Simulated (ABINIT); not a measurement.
AlN (F-43m), treated twice.

```
Al N
1.0
     0.00000    2.18399    2.18399
     2.18399    0.00000    2.18399
     2.18399    2.18399    0.00000
Al N
1 1
Cartesian
  0.0000 0.0000 0.0000
  3.2760 3.2760 3.2760
```

The cell and positions are those that the Materials Project relaxed with its own functionals (PBE, PBE+U or r2SCAN), kept fixed. This is not the form that AlN usually takes at ambient conditions.

The first (ABINIT, G0W0 on LDA, norm-conserving files, 6×6×6 mesh, 82 bands, screening to 264 eV, Godby-Needs plasmon pole) moved the gap on the mesh from 3.26 eV to 4.71 eV.

Question: What gap does the second give (ABINIT, QSGW on LDA, norm-conserving files, 6×6×6 mesh, 82 bands, screening to 264 eV, Godby-Needs plasmon pole, carried to self-consistency)?

5.71 eV, that is +0.99 eV from the first. Updating levels and orbitals weakens the screening, and without vertex terms the gap overshoots.

In the updated screening the q = 0 part is built from Kohn-Sham bands under a rigid shift, the other q from the quasiparticle levels.

Wall times in the study that this comes from, which may hold more runs than are used here (ABINIT, LDA, AlN, 2 atoms, cutoff 36 Ha), all on 8 MPI ranks of Arm Neoverse V2, shared host:

| run | k-mesh | bands | screening cutoff | frequencies | runs | wall time |
| --- | --- | --- | --- | --- | --- | --- |
| SCF | 8×8×8 | – | – | – | 1 | 2.6 s |
| states at fixed density | 6×6×6 | 90 | – | – | 1 | 6.6 s |
| screening | 6×6×6 | 82 | 9.7 Ha | plasmon pole | 1 | 16 s |
| G0W0 self-energy | 6×6×6 | 82 | 9.7 Ha | plasmon pole | 1 | 7.3 s |
| QSGW self-energy, one cycle | 6×6×6 | 82 | 9.7 Ha | plasmon pole | 5 | 3.9 to 4 min each |
| screening, one cycle | 6×6×6 | 82 | 9.7 Ha | plasmon pole | 8 | 2.3 to 15 s each |

Each time is that of one step. Some steps read the files of earlier runs, which need not all be listed here.

[Paths, hosts, dates, memory and timing lines, banners, echoed tables and standing remarks are left out of the program output.]

[Logs are printed without paths, hosts, clocks, repeated set-up lines and the standing remarks that a program may print on its own settings, such as how far it seeks lower states.]

[Runs of the session that timed out or met a known fault of the program may be left out.]

[Hosts, paths, dates, database ids (printed as entryN), source tags and the programs' standing remarks are cut or masked in the printed files.]

[G0W0 gaps are taken among the corrected bands and points alone; a level outside them can change the order at an edge.]

[Where the unnamed code stands beside ABINIT at settings called matched, ABINIT's density can come from a denser mesh and the files from another edition; pairs whose starting gaps differed by over 0.03 eV were left out, so agreement reads better than it is.]
